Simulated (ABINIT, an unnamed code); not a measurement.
# SiC (Moissanite 3C): response to strain, field and displacements, part 2 of 4

Wanted: the second derivatives of the energy of SiC (Moissanite 3C) by strain, field and displacement.

ABINIT 10.8.3; DFT LDA, scalar-relativistic, plane waves, PseudoDojo norm-conserving pseudopotentials.

So far. Step 5 (Linear response at Γ): The acoustic modes at Γ come out as far as 0.4 cm⁻¹ from zero, where they should vanish, a small numerical error; the Born charges miss their sum rule by 6.4e-5 e, which is good. The relaxed cell has a = 4.326 Å (conventional setting).

## (6) Modes with the sum rule

anaddb reads the merged derivatives, imposes the acoustic sum rule and charge neutrality, and adds the LO-TO term along chosen directions. Relaxed-ion constants follow from the clamped ones, the internal strain and the force constants.

File anaddb.abi:

```
ddb_filepath "gamma_DDB"
output_file "anaddb.abo"
outdata_prefix "anaddb"
asr 1
chneut 1
enunit 2
eivec 1
nph1l 1
qph1l 0.0 0.0 0.0 1.0
dieflag 3
nph2l 3
qph2l 
    1.0 0.0 0.0 0.0
    0.0 0.0 1.0 0.0
    1.0 1.0 1.0 0.0
elaflag 3
instrflag 1
piezoflag 3
```

File mrgddb.in:

```
gamma_DDB
merged
2
dfpt_gammao_DS2_DDB
gso_DDB
```

On the command line:

```bash
> mrgddb < mrgddb.in > mrgddb.log
> OMP_NUM_THREADS=1 anaddb anaddb.abi > anaddb.log
```

anaddb.abo, the main output file:

```text
[banners, grids, parts of the stress and lines that vanish by symmetry left out]
-outvars_anaddb: echo values of input variables ----------------------

 Flags :
[...]
Dielectric Tensor and Effective Charges
[...]
Effective charge tensors after
[...]
Phonon wavevector (reduced coordinates) :  0.00000  0.00000  0.00000
 Phonon energies in Hartree :
[...]
Phonon energies in meV     :
-  0.000000E+00  0.000000E+00  0.000000E+00  9.893557E+01  9.893557E+01
-  9.893557E+01
 Phonon frequencies in cm-1    :
-  0.000000E+00  0.000000E+00  0.000000E+00  7.979692E+02  7.979692E+02
-  7.979692E+02
 Phonon frequencies in Thz     :
-  0.000000E+00  0.000000E+00  0.000000E+00  2.392251E+01  2.392251E+01
-  2.392251E+01
 Phonon energies in Kelvin  :
-  0.000000E+00  0.000000E+00  0.000000E+00  1.148100E+03  1.148100E+03
-  1.148100E+03
[...]
-  1  0.00000000E+00  1.07858594E-06  3.69884981E-03
-     0.00000000E+00  0.00000000E+00  0.00000000E+00
-  2  0.00000000E+00  1.07858595E-06  3.69884984E-03
-     0.00000000E+00  0.00000000E+00  0.00000000E+00
[...]
-  1  3.98331749E-07  3.69884979E-03 -1.07858594E-06
-     0.00000000E+00  0.00000000E+00  0.00000000E+00
-  2  3.98331752E-07  3.69884982E-03 -1.07858595E-06
-     0.00000000E+00  0.00000000E+00  0.00000000E+00
[...]
-  1  3.69884994E-03 -3.98331757E-07  0.00000000E+00
-     0.00000000E+00  0.00000000E+00  0.00000000E+00
-  2  3.69884997E-03 -3.98331761E-07  0.00000000E+00
-     0.00000000E+00  0.00000000E+00  0.00000000E+00
[...]
-  1  0.00000000E+00  1.75196609E-07  2.41888500E-03
-     0.00000000E+00  0.00000000E+00  0.00000000E+00
-  2 -1.71821139E-07 -4.09664833E-07 -5.65611474E-03
-     0.00000000E+00  0.00000000E+00  0.00000000E+00
[...]
-  1  4.59915651E-07  2.41888496E-03 -1.75210577E-07
-     0.00000000E+00  0.00000000E+00  0.00000000E+00
-  2 -1.07542760E-06 -5.65611464E-03  4.09697495E-07
-     0.00000000E+00  0.00000000E+00  0.00000000E+00
[...]
-  1  2.41888496E-03 -4.59920972E-07  0.00000000E+00
-     0.00000000E+00  0.00000000E+00  0.00000000E+00
-  2 -5.65611465E-03  1.07544004E-06  1.71743244E-07
-     0.00000000E+00  0.00000000E+00  0.00000000E+00
[...]
-     1         -0.000000    -0.000000    -0.000000     0.000000
-     2         -0.000000    -0.000000     0.000000     0.000000
-     3         -0.000000     0.000000    -0.000000     0.000000
-     4          0.000109     0.000259     3.573465     3.573465
-     5          0.000679     3.573465    -0.000259     3.573465
-     6          3.573465    -0.000679    -0.000109     3.573465
[...]
-   1     Real    0.0000E+00  0.0000E+00  0.0000E+00  0.0000E+00  0.0000E+00  0.0000E+00  0.0000E+00
[...]
-   2     Real    0.0000E+00  0.0000E+00  0.0000E+00  0.0000E+00  0.0000E+00  0.0000E+00  0.0000E+00
[...]
-   3     Real    0.0000E+00  0.0000E+00  0.0000E+00  0.0000E+00  0.0000E+00  0.0000E+00  0.0000E+00
[...]
-   4     Real    4.4594E-13  2.5350E-12  4.8324E-04  1.0632E-12  1.4680E-08  3.5000E-08  4.8324E-04
[...]
-   5     Real    1.7470E-11  4.8324E-04  2.5354E-12  9.1881E-08 -6.6553E-12 -3.5003E-08  4.8324E-04
[...]
-   6     Real    4.8324E-04  1.7470E-11  4.4554E-13 -9.1882E-08 -1.4673E-08  2.7899E-12  4.8324E-04
[...]
Phonon at Gamma, with non-analyticity in the
[...]
Phonon energies in Hartree :
[...]
Phonon energies in meV     :
-  0.000000E+00  0.000000E+00  0.000000E+00  9.893557E+01  9.893557E+01
-  1.207524E+02
 Phonon frequencies in cm-1    :
-  0.000000E+00  0.000000E+00  0.000000E+00  7.979692E+02  7.979692E+02
-  9.739339E+02
 Phonon frequencies in Thz     :
-  0.000000E+00  0.000000E+00  0.000000E+00  2.392251E+01  2.392251E+01
-  2.919780E+01
 Phonon energies in Kelvin  :
-  0.000000E+00  0.000000E+00  0.000000E+00  1.148100E+03  1.148100E+03
-  1.401274E+03
[...]
-  1  0.00000000E+00  1.08353643E-06  3.69884981E-03
-     0.00000000E+00  0.00000000E+00  0.00000000E+00
-  2  0.00000000E+00  1.08353644E-06  3.69884984E-03
-     0.00000000E+00  0.00000000E+00  0.00000000E+00
[...]
Phonon at Gamma, with non-analyticity in the
[...]
Phonon energies in Hartree :
[...]
Phonon energies in meV     :
-  0.000000E+00  0.000000E+00  0.000000E+00  9.893557E+01  9.893557E+01
-  1.207524E+02
 Phonon frequencies in cm-1    :
-  0.000000E+00  0.000000E+00  0.000000E+00  7.979692E+02  7.979692E+02
-  9.739339E+02
 Phonon frequencies in Thz     :
-  0.000000E+00  0.000000E+00  0.000000E+00  2.392251E+01  2.392251E+01
-  2.919780E+01
 Phonon energies in Kelvin  :
-  0.000000E+00  0.000000E+00  0.000000E+00  1.148100E+03  1.148100E+03
-  1.401274E+03
[...]
Phonon at Gamma, with non-analyticity in the
[...]
Phonon energies in Hartree :
[...]
Phonon energies in meV     :
-  0.000000E+00  0.000000E+00  0.000000E+00  9.893557E+01  9.893557E+01
-  1.207524E+02
 Phonon frequencies in cm-1    :
-  0.000000E+00  0.000000E+00  0.000000E+00  7.979692E+02  7.979692E+02
-  9.739339E+02
 Phonon frequencies in Thz     :
-  0.000000E+00  0.000000E+00  0.000000E+00  2.392251E+01  2.392251E+01
-  2.919780E+01
 Phonon energies in Kelvin  :
-  0.000000E+00  0.000000E+00  0.000000E+00  1.148100E+03  1.148100E+03
-  1.401274E+03
[...]
-  1  0.00000000E+00 -3.69884955E-03  1.75613602E-06
-     0.00000000E+00  0.00000000E+00  0.00000000E+00
-  2  0.00000000E+00 -3.69884957E-03  1.75613940E-06
-     0.00000000E+00  0.00000000E+00  0.00000000E+00
[...]
-  1  3.69884996E-03  0.00000000E+00  0.00000000E+00
-     0.00000000E+00  0.00000000E+00  0.00000000E+00
-  2  3.69884999E-03  0.00000000E+00  0.00000000E+00
-     0.00000000E+00  0.00000000E+00  0.00000000E+00
[...]
-  1  4.58111722E-04  1.43470571E-03 -1.89281744E-03
-     0.00000000E+00  0.00000000E+00  0.00000000E+00
-  2 -1.07120945E-03 -3.35479369E-03  4.42600313E-03
-     0.00000000E+00  0.00000000E+00  0.00000000E+00
[...]
-  1  1.92114639E-03 -1.35730958E-03 -5.63836803E-04
-     0.00000000E+00  0.00000000E+00  0.00000000E+00
-  2 -4.49224514E-03  3.17381716E-03  1.31842797E-03
-     0.00000000E+00  0.00000000E+00  0.00000000E+00
[...]
Direction                     Dielectric constant
[...]
Elastic Tensor (clamped ion) (unit:10^2GP):
[...]
Elastic Tensor (relaxed ion) (unit:10^2GP):
[...]
Calculation of the tensor related to piezoelectric effetc
[...]
Proper piezoelectric constants (clamped ion) (unit:c/m^2)
[...]
Proper piezoelectric constants (relaxed ion) (unit:c/m^2)
[...]
0.00000000      0.04229277     -0.00000000
     -0.00000000     -0.00000000      0.04229277
-
```

This step gave:

```yaml
miss_of_the_charge_sum_rule: 6.40e-5 e
mean_static_dielectric_constant: 10.23
highest_mode_moved_by_the_lo_to_term: 973.9 cm⁻¹
```

No LO-TO term; unit eigenvectors of the mass-weighted matrix, from anaddb's displacements. Modes at Γ, with each element's share of the kinetic energy:

| mode | frequency (cm⁻¹) | symmetry | Si % | C % |
| --- | --- | --- | --- | --- |
| 1 | 0.0 | acoustic | 70 | 30 |
| 2 | 0.0 | acoustic | 70 | 30 |
| 3 | 0.0 | acoustic | 70 | 30 |
| 4 | 798.0 | T2 | 30 | 70 |
| 5 | 798.0 | T2 | 30 | 70 |
| 6 | 798.0 | T2 | 30 | 70 |

Displacements in mode 5 (798.0 cm⁻¹), the largest set to 1:
```
Si1  0.00  0.43  0.00
C2   0.00 -1.00  0.00
```

Trace of the oscillator strength, degenerate modes summed. Lines of the infrared spectrum (strongest = 100):

| position (cm⁻¹) | lines merged | IR intensity, relative |
| --- | --- | --- |
| 798 | 3 | 100 |

Static dielectric tensor (ions relaxed, fixed cell):

```
10.23  0.00  0.00
 0.00 10.23  0.00
 0.00  0.00 10.23
```

C, clamped ions (GPa):

```
403.4 140.7 140.7   0.0   0.0   0.0
140.7 403.4 140.7   0.0   0.0   0.0
140.7 140.7 403.4   0.0   0.0   0.0
  0.0   0.0   0.0 284.6   0.0   0.0
  0.0   0.0   0.0   0.0 284.6   0.0
  0.0   0.0   0.0   0.0   0.0 284.6
```

C, relaxed ions (GPa):

```
403.4 140.7 140.7   0.0   0.0   0.0
140.7 403.4 140.7   0.0   0.0   0.0
140.7 140.7 403.4   0.0   0.0   0.0
  0.0   0.0   0.0 254.5   0.0   0.0
  0.0   0.0   0.0   0.0 254.5   0.0
  0.0   0.0   0.0   0.0   0.0 254.5
```

Piezoelectric e, clamped ions (C/m²). Tensor:

| field along | xx | yy | zz | yz | xz | xy |
| --- | --- | --- | --- | --- | --- | --- |
| x | 0 | 0 | 0 | -0.9051 | 0 | 0 |
| y | 0 | 0 | 0 | 0 | -0.9051 | 0 |
| z | 0 | 0 | 0 | 0 | 0 | -0.9051 |

Piezoelectric e, relaxed ions (C/m²). Tensor:

```
field along  xx  yy  zz      yz      xz      xy
          x   0   0   0  0.0423       0       0
          y   0   0   0       0  0.0423       0
          z   0   0   0       0       0  0.0423
```

The rule moves no optical mode by more than 0.1 cm⁻¹.

## (7) Sum rules set otherwise (asr 0)

Without the rule the raw error of the acoustic modes shows.

anaddb.abi: that of step 6 with these lines changed.

```diff
@@ -3,4 +3,4 @@
 outdata_prefix "anaddb"
-asr 1
-chneut 1
+asr 0
+chneut 0
 enunit 2
```

mrgddb.in is that of step 6.

anaddb.abo, the main output file:

```text
[banners, grids, parts of the stress and lines that vanish by symmetry left out]
-outvars_anaddb: echo values of input variables ----------------------

 Flags :
[...]
Dielectric Tensor and Effective Charges
[...]
Effective charge tensors after
[...]
Phonon wavevector (reduced coordinates) :  0.00000  0.00000  0.00000
 Phonon energies in Hartree :
[...]
Phonon energies in meV     :
-  5.440386E-02  5.440387E-02  5.440391E-02  9.893560E+01  9.893560E+01
-  9.893560E+01
 Phonon frequencies in cm-1    :
-  4.387967E-01  4.387968E-01  4.387971E-01  7.979694E+02  7.979694E+02
-  7.979694E+02
 Phonon frequencies in Thz     :
-  1.315479E-02  1.315480E-02  1.315481E-02  2.392252E+01  2.392252E+01
-  2.392252E+01
 Phonon energies in Kelvin  :
-  6.313305E-01  6.313307E-01  6.313311E-01  1.148100E+03  1.148100E+03
-  1.148100E+03
[...]
-  1  3.96707355E-07 -1.73510720E-06  3.69885064E-03
-     0.00000000E+00  0.00000000E+00  0.00000000E+00
-  2  3.96706963E-07 -1.73510549E-06  3.69884699E-03
-     0.00000000E+00  0.00000000E+00  0.00000000E+00
[...]
-  1  1.19456470E-06 -3.69885047E-03 -1.73523524E-06
-     0.00000000E+00  0.00000000E+00  0.00000000E+00
-  2  1.19456353E-06 -3.69884682E-03 -1.73523353E-06
-     0.00000000E+00  0.00000000E+00  0.00000000E+00
[...]
-  1  3.69885085E-03  1.19475067E-06 -3.96146928E-07
-     0.00000000E+00  0.00000000E+00  0.00000000E+00
-  2  3.69884720E-03  1.19474949E-06 -3.96146537E-07
-     0.00000000E+00  0.00000000E+00  0.00000000E+00
[...]
-  1  1.49077689E-07  2.08076315E-07  2.41888331E-03
-     0.00000000E+00  0.00000000E+00  0.00000000E+00
-  2 -3.48590921E-07 -4.86548423E-07 -5.65611641E-03
-     0.00000000E+00  0.00000000E+00  0.00000000E+00
[...]
-  1  2.56370703E-07 -2.41888330E-03  2.08060514E-07
-     0.00000000E+00  0.00000000E+00  0.00000000E+00
-  2 -5.99476021E-07  5.65611639E-03 -4.86511475E-07
-     0.00000000E+00  0.00000000E+00  0.00000000E+00
[...]
-  1  2.41888330E-03  2.56357879E-07 -1.49099741E-07
-     0.00000000E+00  0.00000000E+00  0.00000000E+00
-  2 -5.65611640E-03 -5.99446034E-07  3.48642486E-07
-     0.00000000E+00  0.00000000E+00  0.00000000E+00
[...]
-     1         -0.000000     0.000000    -0.000043     0.000043
-     2         -0.000000     0.000043     0.000000     0.000043
-     3         -0.000043    -0.000000     0.000000     0.000043
-     4          0.000220     0.000307     3.573482     3.573482
-     5          0.000379    -3.573482     0.000307     3.573482
-     6          3.573482     0.000379    -0.000220     3.573482
[...]
-   1     Real    0.0000E+00  0.0000E+00  5.1051E-14  0.0000E+00  0.0000E+00  0.0000E+00  5.1051E-14
[...]
-   2     Real    0.0000E+00  5.1051E-14  0.0000E+00  0.0000E+00  0.0000E+00  0.0000E+00  5.1051E-14
[...]
-   3     Real    5.1051E-14  0.0000E+00  0.0000E+00  0.0000E+00  0.0000E+00  0.0000E+00  5.1051E-14
[...]
-   4     Real    1.8355E-12  3.5759E-12  4.8324E-04  2.5619E-12  2.9783E-08  4.1569E-08  4.8324E-04
[...]
-   5     Real    5.4284E-12  4.8324E-04  3.5753E-12 -5.1217E-08  4.4055E-12 -4.1566E-08  4.8324E-04
[...]
-   6     Real    4.8324E-04  5.4279E-12  1.8361E-12  5.1215E-08 -2.9787E-08 -3.1569E-12  4.8324E-04
[...]
Phonon at Gamma, with non-analyticity in the
[...]
Phonon energies in Hartree :
[...]
Phonon energies in meV     :
-  5.440386E-02  5.440387E-02  5.440703E-02  9.893560E+01  9.893560E+01
-  1.207526E+02
 Phonon frequencies in cm-1    :
-  4.387967E-01  4.387968E-01  4.388223E-01  7.979694E+02  7.979694E+02
-  9.739357E+02
 Phonon frequencies in Thz     :
-  1.315479E-02  1.315480E-02  1.315556E-02  2.392252E+01  2.392252E+01
-  2.919786E+01
 Phonon energies in Kelvin  :
-  6.313305E-01  6.313307E-01  6.313674E-01  1.148100E+03  1.148100E+03
-  1.401276E+03
[...]
-  1  0.00000000E+00 -1.74229983E-06  3.69885066E-03
-     0.00000000E+00  0.00000000E+00  0.00000000E+00
-  2  0.00000000E+00 -1.74229811E-06  3.69884701E-03
-     0.00000000E+00  0.00000000E+00  0.00000000E+00
[...]
Phonon at Gamma, with non-analyticity in the
[...]
Phonon energies in Hartree :
[...]
Phonon energies in meV     :
-  5.440387E-02  5.440391E-02  5.440698E-02  9.893560E+01  9.893560E+01
-  1.207526E+02
 Phonon frequencies in cm-1    :
-  4.387968E-01  4.387971E-01  4.388219E-01  7.979694E+02  7.979694E+02
-  9.739357E+02
 Phonon frequencies in Thz     :
-  1.315480E-02  1.315481E-02  1.315555E-02  2.392252E+01  2.392252E+01
-  2.919786E+01
 Phonon energies in Kelvin  :
-  6.313307E-01  6.313311E-01  6.313668E-01  1.148100E+03  1.148100E+03
-  1.401276E+03
[...]
Phonon at Gamma, with non-analyticity in the
[...]
Phonon energies in Hartree :
[...]
Phonon energies in meV     :
-  5.440386E-02  5.440389E-02  5.440700E-02  9.893560E+01  9.893560E+01
-  1.207526E+02
 Phonon frequencies in cm-1    :
-  4.387967E-01  4.387970E-01  4.388221E-01  7.979694E+02  7.979694E+02
-  9.739357E+02
 Phonon frequencies in Thz     :
-  1.315480E-02  1.315480E-02  1.315555E-02  2.392252E+01  2.392252E+01
-  2.919786E+01
 Phonon energies in Kelvin  :
-  6.313306E-01  6.313309E-01  6.313670E-01  1.148100E+03  1.148100E+03
-  1.401276E+03
[...]
-  1  2.98389880E-03 -1.83146920E-03 -1.19313356E-03
-     0.00000000E+00  0.00000000E+00  0.00000000E+00
-  2  2.98389596E-03 -1.83146730E-03 -1.19313228E-03
-     0.00000000E+00  0.00000000E+00  0.00000000E+00
[...]
-  1  2.15541792E-03  2.12973093E-03  2.12131549E-03
-     0.00000000E+00  0.00000000E+00  0.00000000E+00
-  2  2.15540004E-03  2.12971308E-03  2.12129765E-03
-     0.00000000E+00  0.00000000E+00  0.00000000E+00
[...]
-  1  4.57852040E-04  1.43488794E-03 -1.89273998E-03
-     0.00000000E+00  0.00000000E+00  0.00000000E+00
-  2 -1.07060329E-03 -3.35522313E-03  4.42582642E-03
-     0.00000000E+00  0.00000000E+00  0.00000000E+00
[...]
-  1  1.92120688E-03 -1.35711494E-03 -5.64091940E-04
-     0.00000000E+00  0.00000000E+00  0.00000000E+00
-  2 -4.49239105E-03  3.17336517E-03  1.31902588E-03
-     0.00000000E+00  0.00000000E+00  0.00000000E+00
[...]
Direction                     Dielectric constant
[...]
Elastic Tensor (clamped ion) (unit:10^2GP):
[...]
Elastic Tensor (relaxed ion) (unit:10^2GP):
[...]
Calculation of the tensor related to piezoelectric effetc
[...]
Proper piezoelectric constants (clamped ion) (unit:c/m^2)
[...]
Proper piezoelectric constants (relaxed ion) (unit:c/m^2)
[...]
0.00000000      0.04229277     -0.00000000
     -0.00000000     -0.00000000      0.04229277
-
```

Zone-centre frequencies as printed; negative means imaginary. Modes:

```csv
mode,frequency (cm⁻¹)
1,0.44
2,0.44
3,0.44
4,798
5,798
6,798
```

(Continued in part 3 of 4.)

[Host names and launcher messages were left out of these logs when they were recorded.]

[Logs are printed without paths, hosts, clocks, repeated set-up lines and the standing remarks that a program may print on its own settings, such as how far it seeks lower states.]

[Hosts, paths, dates, database ids (printed as entryN), source tags and the programs' standing remarks are cut or masked in the printed files.]
